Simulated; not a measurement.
# AlCl3 (C2/m): the host for defect calculations, part 2 of 2

Aim: the runs on the perfect crystal AlCl3 (C2/m) that a defect calculation needs first.

Plane-wave PAW DFT, PBEsol; single point of the host's primitive cell on a dense mesh (the session's first sound run).

So far: The structure; Primitive cell on a dense mesh; Self-consistent run; Defect free supercell relaxed from its symmetric sites.

## (5) Defect free supercell relaxed from displaced atoms

This step: plane-wave PAW DFT, PBEsol; relaxation of the defect-free supercell from random displacements, a test of the host's stability.

Input file pristine.rattled/input.yaml:

```yaml
crystal:
  lattice:
    - [11.8673213811, 10.2762368521, 0.0071003784]
    - [-5.9336606905, 10.2762368521, -0.0035501892]
    - [-3.8118194059, 0.0, 12.5917600091]
  atoms:
    - { symbol: Al, position: [0.0555442453, 0.1110884905, 0.0] }
    - { symbol: Al, position: [0.0555442453, 0.6110884905, 0.0] }
    - { symbol: Al, position: [0.3888775786, 0.2777551572, 0.0] }
    - { symbol: Al, position: [0.3888775786, 0.7777551572, 0.0] }
    - { symbol: Al, position: [0.7222109119, 0.4444218239, 0.0] }
    - { symbol: Al, position: [0.7222109119, 0.9444218239, 0.0] }
    - { symbol: Al, position: [0.2777890881, 0.0555781761, 0.0] }
    - { symbol: Al, position: [0.2777890881, 0.5555781761, 0.0] }
    - { symbol: Al, position: [0.6111224214, 0.2222448428, 0.0] }
    - { symbol: Al, position: [0.6111224214, 0.7222448428, 0.0] }
    - { symbol: Al, position: [0.9444557547, 0.3889115095, 0.0] }
    - { symbol: Al, position: [0.9444557547, 0.8889115095, 0.0] }
    - { symbol: Cl, position: [0.2639310981, 0.2360689019, 0.3944572316] }
    - { symbol: Cl, position: [0.2639310981, 0.7360689019, 0.3944572316] }
    - { symbol: Cl, position: [0.5972644314, 0.4027355686, 0.3944572316] }
    - { symbol: Cl, position: [0.5972644314, 0.9027355686, 0.3944572316] }
    - { symbol: Cl, position: [0.9305977647, 0.0694022353, 0.3944572316] }
    - { symbol: Cl, position: [0.9305977647, 0.5694022353, 0.3944572316] }
    - { symbol: Cl, position: [0.0694022353, 0.4305977647, 0.1055427684] }
    - { symbol: Cl, position: [0.0694022353, 0.9305977647, 0.1055427684] }
    - { symbol: Cl, position: [0.4027355686, 0.0972644314, 0.1055427684] }
    - { symbol: Cl, position: [0.4027355686, 0.5972644314, 0.1055427684] }
    - { symbol: Cl, position: [0.7360689019, 0.2639310981, 0.1055427684] }
    - { symbol: Cl, position: [0.7360689019, 0.7639310981, 0.1055427684] }
    - { symbol: Cl, position: [0.308971847, 0.3706826621, 0.1054545109] }
    - { symbol: Cl, position: [0.308971847, 0.8706826621, 0.1054545109] }
    - { symbol: Cl, position: [0.6423051803, 0.0373493288, 0.1054545109] }
    - { symbol: Cl, position: [0.6423051803, 0.5373493288, 0.1054545109] }
    - { symbol: Cl, position: [0.9756385137, 0.2040159954, 0.1054545109] }
    - { symbol: Cl, position: [0.9756385137, 0.7040159954, 0.1054545109] }
[... 60 atom lines left out ...]
    - { symbol: Cl, position: [0.1892021742, 0.1311433167, 0.6054545109] }
    - { symbol: Cl, position: [0.1892021742, 0.6311433167, 0.6054545109] }
    - { symbol: Cl, position: [0.5225355076, 0.2978099833, 0.6054545109] }
    - { symbol: Cl, position: [0.5225355076, 0.7978099833, 0.6054545109] }
    - { symbol: Cl, position: [0.8558688409, 0.46447665, 0.6054545109] }
    - { symbol: Cl, position: [0.8558688409, 0.96447665, 0.6054545109] }
basis:
  ecutwfc: 420
  xc_grid: 2
hamiltonian:
  xc: pbesol
kpoints:
  mp_grid: { grid: [1, 1, 1] }
scf:
  occupations: { method: fermi_dirac, width: 0.01 }
  max_iter: 80
output:
  forces: true
relax:
  f_tol: 0.01
  max_steps: 120
  random_displacement: { amplitude: 0.08, seed: 57 }
checkpoint:
  write: "../pristine.rattled.run"
  compress: false
  write_wavefunctions: false
  write_every: 100000
```

Launch:

```sh
$ dft run input.yaml --threads 4 --pin off --max-ram 7536MiB --backend cpu --events-out ev --progress --plain --runs-dir out
```

Numbers of over 12 decimals in the logs are rounded to 6 here.

Log:

```text
[...]
Crystal: 96 atoms, lattice volume = 2303.791 Å³
Basis set: ecut = 420 eV, 45039 PW (Γ), exchange–correlation on 216×160×180 points (8 copies of the dense FFT grid, shifted against one another)
Bands: 384, of which v1, the nominal top of the filled ones, is band 288 counted from 1 (287 counted from 0)
Symmetry: 1 space group operations
k-points: 1
[...]
SCF iter   1: F=—  HF=-89112.999423 eV  |F-HF|=—  |Δ(HF+E_count)|=         —  Δρ=3.85e-3  dr2=4.99e-1  ethr=1.77e-3  ⟨swp⟩=7.0  Hψ=1795  notcnv=0  defer=70
[...]
SCF iter   7: F=-89112.885432 eV  HF=-89112.885432 eV  |F-HF|=4.93e-8  |Δ(HF+E_count)|=   1.15e-6  Δρ=3.46e-6  dr2=6.42e-7  ethr=4.34e-10  ⟨swp⟩=4.0  Hψ=1168  notcnv=0
SCF 1 converged in 7 iterations: F = -89112.885432 eV  dr2 = 6.42e-7
[...]
relax step   1: F+E_penalty+E_count = -89112.88543249 eV  Δ(F+E_penalty+E_count) = +0.000e0 eV  max|allowed force component| = 1.425e0 eV/Å  Δτ_max = 0.0000 Å  (7 SCF iters, dr2 threshold 2.50e-6 eV, accepted)
[... the SCF cycles and remarks between the steps are left out from here to the last step ...]
relax step   2: F+E_penalty+E_count = -89114.23969619 eV  Δ(F+E_penalty+E_count) = -1.354e0 eV  max|allowed force component| = 8.867e-1 eV/Å  Δτ_max = 0.1643 Å  (6 SCF iters, dr2 threshold 1.00e-4 eV, accepted)
relax step   3: F+E_penalty+E_count = -89115.03245815 eV  Δ(F+E_penalty+E_count) = -7.928e-1 eV  max|allowed force component| = 6.967e-2 eV/Å  Δτ_max = 0.1461 Å  (6 SCF iters, dr2 threshold 4.91e-5 eV, accepted)
relax step   4: F+E_penalty+E_count = -89115.03954902 eV  Δ(F+E_penalty+E_count) = -7.091e-3 eV  max|allowed force component| = 5.242e-3 eV/Å  Δτ_max = 0.0259 Å  (6 SCF iters, dr2 threshold 3.03e-7 eV, accepted)
relax step   5: F+E_penalty+E_count = -89115.03954905 eV  Δ(F+E_penalty+E_count) = -2.712e-8 eV  max|allowed force component| = 5.235e-3 eV/Å  Δτ_max = 0.0000 Å  (3 SCF iters, accepted)
relax step   6: F+E_penalty+E_count = -89115.04157603 eV  Δ(F+E_penalty+E_count) = -2.027e-3 eV  max|allowed force component| = 9.654e-3 eV/Å  Δτ_max = 0.0216 Å  (6 SCF iters, accepted)
SCF iter   1: F=—  HF=-89115.043609 eV  |F-HF|=—  |Δ(HF+E_count)|=         —  Δρ=8.08e-4  dr2=1.03e-2  ethr=1.79e-5  ⟨swp⟩=5.0  Hψ=888  notcnv=0  defer=83
[...]
SCF iter   6: F=-89115.042083 eV  HF=-89115.042083 eV  |F-HF|=4.71e-8  |Δ(HF+E_count)|=   3.28e-7  Δρ=7.93e-7  dr2=3.34e-8  ethr=1.74e-11  ⟨swp⟩=4.0  Hψ=1108  notcnv=0
SCF 7 converged in 6 iterations: F = -89115.042083 eV  dr2 = 3.34e-8
relax step   7: F+E_penalty+E_count = -89115.04208291 eV  Δ(F+E_penalty+E_count) = -5.069e-4 eV  max|allowed force component| = 6.335e-3 eV/Å  Δτ_max = 0.0133 Å  (6 SCF iters, accepted)
SCF converged after 6 iterations
Free energy (F): -89115.042083 eV
[...]
Internal energy: -89115.042083 eV  (E = F + TS)
E sigma→0 (E₀):  -89115.042083 eV
Fermi energy:    3.924717 eV
[...]
--- Forces (eV/Å), atoms counted from 1 ---
  atom   1  Al    -0.00018148     0.00292450    -0.00129092
  atom   2  Al     0.00131467     0.00066148     0.00076212
  atom   3  Al     0.00115571    -0.00274088     0.00005221
  atom   4  Al     0.00303587     0.00020112     0.00633464
  atom   5  Al     0.00019843     0.00044968     0.00104269
  atom   6  Al    -0.00276961    -0.00134290    -0.00058756
  atom   7  Al     0.00215205     0.00198128    -0.00308700
  atom   8  Al    -0.00047901     0.00106322    -0.00242545
  atom   9  Al    -0.00192144     0.00162802     0.00466153
  atom  10  Al     0.00324758    -0.00242463    -0.00078324
  atom  11  Al     0.00074963     0.00087613    -0.00001256
  atom  12  Al    -0.00087325     0.00030706     0.00045767
  atom  13  Cl     0.00015110    -0.00037633     0.00019236
  atom  14  Cl     0.00117097    -0.00027262     0.00046068
  atom  15  Cl     0.00045698    -0.00089557     0.00120501
  atom  16  Cl     0.00045292    -0.00033207    -0.00011667
  atom  17  Cl     0.00113330     0.00033997    -0.00036012
  atom  18  Cl     0.00023249     0.00142587    -0.00073111
  atom  19  Cl    -0.00044962    -0.00004863     0.00062939
  atom  20  Cl    -0.00094374    -0.00072617    -0.00080625
  atom  21  Cl    -0.00042803     0.00178950     0.00188337
  atom  22  Cl     0.00040723     0.00091399    -0.00024288
  atom  23  Cl     0.00051383    -0.00069880    -0.00090141
  atom  24  Cl    -0.00136212     0.00084347    -0.00059305
  atom  25  Cl     0.00015638     0.00072474    -0.00001940
  atom  26  Cl     0.00017090     0.00018143    -0.00035500
  atom  27  Cl    -0.00042870    -0.00085298    -0.00035364
  atom  28  Cl    -0.00096436     0.00092665     0.00058568
  atom  29  Cl     0.00065725     0.00043635     0.00088542
  atom  30  Cl    -0.00028408     0.00044721    -0.00004216
  atom  31  Cl    -0.00140777    -0.00034254    -0.00030535
  atom  32  Cl     0.00006162     0.00032605     0.00067809
  atom  33  Cl    -0.00019704    -0.00108153     0.00007381
  atom  34  Cl    -0.00041985    -0.00142405    -0.00056885
  atom  35  Cl     0.00048417    -0.00012230     0.00031693
  atom  36  Cl    -0.00024752    -0.00065968    -0.00136956
  atom  37  Cl     0.00182550     0.00050794    -0.00005179
  atom  38  Cl    -0.00117497     0.00014085     0.00017748
  atom  39  Cl     0.00066272    -0.00014377    -0.00130966
  atom  40  Cl    -0.00049250    -0.00067665    -0.00030523
[...]
atom  85  Cl     0.00081148    -0.00067731    -0.00058459
  atom  86  Cl     0.00000260    -0.00050665    -0.00044630
  atom  87  Cl    -0.00014848    -0.00084274    -0.00020461
  atom  88  Cl    -0.00220853     0.00146886    -0.00033401
  atom  89  Cl     0.00108625    -0.00015589    -0.00051793
  atom  90  Cl    -0.00022415     0.00072153     0.00000828
  atom  91  Cl    -0.00030918    -0.00000324     0.00118187
  atom  92  Cl     0.00073915     0.00050800    -0.00021282
  atom  93  Cl    -0.00126050    -0.00038324     0.00054355
  atom  94  Cl    -0.00066140     0.00013016     0.00054095
  atom  95  Cl     0.00168775     0.00161644    -0.00056598
  atom  96  Cl    -0.00013483     0.00224868     0.00062452
  max |Σ_I F_I| component: 2.50e-6 eV/Å
--- Relaxed structure (7 steps of the walk, 7 accepted, 0 SCFs on fresh bases) ---
  F+E_penalty+E_count = -89115.04208291 eV   max|allowed force component| = 6.335e-3 eV/Å
  atoms:
    - { symbol: Al, position: [0.055431, 0.110941, 0.000315] }
    - { symbol: Al, position: [0.055440, 0.610901, 0.000303] }
    - { symbol: Al, position: [0.388822, 0.277614, 0.000316] }
    - { symbol: Al, position: [0.388697, 0.777648, 0.000226] }
    - { symbol: Al, position: [0.722068, 0.444316, 0.000281] }
    - { symbol: Al, position: [0.722177, 0.944231, 0.000348] }
    - { symbol: Al, position: [0.277674, 0.055465, 0.000334] }
    - { symbol: Al, position: [0.277702, 0.555387, 0.000388] }
    - { symbol: Al, position: [0.611051, 0.222071, 0.000250] }
    - { symbol: Al, position: [0.610989, 0.722161, 0.000353] }
    - { symbol: Al, position: [0.944307, 0.388787, 0.000284] }
    - { symbol: Al, position: [0.944403, 0.888742, 0.000290] }
    - { symbol: Cl, position: [0.263885, 0.236303, 0.394931] }
    - { symbol: Cl, position: [0.263869, 0.736307, 0.395051] }
    - { symbol: Cl, position: [0.597263, 0.402922, 0.394962] }
    - { symbol: Cl, position: [0.597217, 0.902897, 0.395045] }
    - { symbol: Cl, position: [0.930507, 0.069590, 0.395006] }
    - { symbol: Cl, position: [0.930575, 0.569628, 0.395004] }
    - { symbol: Cl, position: [0.069246, 0.430406, 0.105860] }
    - { symbol: Cl, position: [0.069324, 0.930431, 0.105874] }
    - { symbol: Cl, position: [0.402616, 0.097046, 0.105832] }
    - { symbol: Cl, position: [0.402560, 0.597144, 0.105909] }
    - { symbol: Cl, position: [0.735923, 0.263819, 0.105866] }
    - { symbol: Cl, position: [0.735966, 0.763726, 0.105906] }
    - { symbol: Cl, position: [0.308902, 0.370467, 0.105798] }
    - { symbol: Cl, position: [0.308842, 0.870555, 0.105749] }
    - { symbol: Cl, position: [0.642315, 0.037187, 0.105799] }
    - { symbol: Cl, position: [0.642193, 0.537196, 0.105756] }
    - { symbol: Cl, position: [0.975480, 0.203853, 0.105716] }
    - { symbol: Cl, position: [0.975565, 0.703851, 0.105759] }
    - { symbol: Cl, position: [0.144074, 0.035662, 0.395127] }
    - { symbol: Cl, position: [0.144097, 0.535704, 0.395159] }
    - { symbol: Cl, position: [0.477404, 0.202392, 0.395069] }
    - { symbol: Cl, position: [0.477401, 0.702364, 0.395235] }
    - { symbol: Cl, position: [0.810741, 0.369091, 0.395106] }
    - { symbol: Cl, position: [0.810769, 0.868920, 0.395208] }
    - { symbol: Cl, position: [0.024219, 0.296149, 0.395010] }
    - { symbol: Cl, position: [0.024306, 0.796174, 0.395127] }
    - { symbol: Cl, position: [0.357623, 0.462878, 0.395114] }
    - { symbol: Cl, position: [0.357628, 0.962838, 0.395150] }
    - { symbol: Cl, position: [0.690970, 0.129440, 0.395074] }
    - { symbol: Cl, position: [0.690919, 0.629500, 0.395167] }
    - { symbol: Cl, position: [0.189057, 0.131126, 0.105692] }
    - { symbol: Cl, position: [0.189065, 0.630970, 0.105758] }
    - { symbol: Cl, position: [0.522430, 0.297580, 0.105753] }
    - { symbol: Cl, position: [0.522377, 0.797660, 0.105738] }
    - { symbol: Cl, position: [0.855721, 0.464391, 0.105690] }
    - { symbol: Cl, position: [0.855807, 0.964326, 0.105713] }
    - { symbol: Al, position: [0.055444, 0.111244, 0.500551] }
    - { symbol: Al, position: [0.055518, 0.611282, 0.500612] }
    - { symbol: Al, position: [0.388807, 0.277936, 0.500533] }
    - { symbol: Al, position: [0.388772, 0.777955, 0.500662] }
    - { symbol: Al, position: [0.722170, 0.444574, 0.500625] }
    - { symbol: Al, position: [0.722133, 0.944542, 0.500586] }
    - { symbol: Al, position: [0.277681, 0.055810, 0.500502] }
    - { symbol: Al, position: [0.277737, 0.555757, 0.500573] }
    - { symbol: Al, position: [0.611048, 0.222396, 0.500474] }
    - { symbol: Al, position: [0.611029, 0.722379, 0.500641] }
    - { symbol: Al, position: [0.944402, 0.389113, 0.500467] }
    - { symbol: Al, position: [0.944372, 0.889093, 0.500557] }
    - { symbol: Cl, position: [0.263946, 0.235948, 0.894705] }
    - { symbol: Cl, position: [0.263816, 0.735922, 0.894743] }
    - { symbol: Cl, position: [0.597169, 0.402617, 0.894723] }
    - { symbol: Cl, position: [0.597197, 0.902628, 0.894791] }
[...]
- { symbol: Cl, position: [0.024213, 0.295874, 0.894852] }
    - { symbol: Cl, position: [0.024296, 0.795822, 0.894863] }
    - { symbol: Cl, position: [0.357644, 0.462534, 0.894924] }
    - { symbol: Cl, position: [0.357560, 0.962490, 0.894830] }
    - { symbol: Cl, position: [0.690964, 0.129164, 0.894857] }
    - { symbol: Cl, position: [0.690859, 0.629218, 0.894849] }
    - { symbol: Cl, position: [0.189070, 0.131420, 0.605884] }
    - { symbol: Cl, position: [0.189130, 0.631303, 0.606027] }
    - { symbol: Cl, position: [0.522461, 0.297997, 0.605905] }
    - { symbol: Cl, position: [0.522431, 0.797982, 0.606054] }
    - { symbol: Cl, position: [0.855782, 0.464636, 0.605981] }
    - { symbol: Cl, position: [0.855759, 0.964582, 0.606008] }
```

Wall time 58 s (4 threads of Intel Xeon Platinum 8488C (Sapphire Rapids), shared host); peak memory 2.6 GiB; 3.7 min of CPU time.

The steps of the relaxation:

```csv
step,energy less that of the first step (eV),largest force component (eV/Å)
1,0.0000,1.4255
2,-1.3543,0.8867
3,-2.1470,0.0697
4,-2.1541,0.0052
5,-2.1541,0.0052
6,-2.1561,0.0097
7,-2.1567,0.0063
```

The relaxation ends 22 meV an atom lower than the displaced start, with a largest force component of 0.0063 eV/Å.

## (6) Outcome

```
supercell relaxed in its symmetry less the displaced and relaxed one : 0.000 eV
energy an atom at the zone centre alone less that on the dense mesh  : 0.001 eV
```

**Reading.** Step 5: The energy fell by 2.157 eV from the randomly displaced start; the atoms end within 0.005 Å of the sites as typed, once the mean shift is taken out. The displaced cell ends within 0.01 eV of the symmetric one relaxed in its symmetry, so no lower structure shows in this supercell. All at zero temperature.

[Logs are printed without paths, hosts, clocks, repeated set-up lines and the standing remarks that a program may print on its own settings, such as how far it seeks lower states.]

[Hosts, paths, dates, database ids (printed as entryN), source tags and the programs' standing remarks are cut or masked in the printed files.]

[Runs of the host that timed out are not shown.]

[For some hosts the program warned that the k-mesh of the response run may be too coarse for force constants and the static dielectric constant; such warnings are not always shown.]
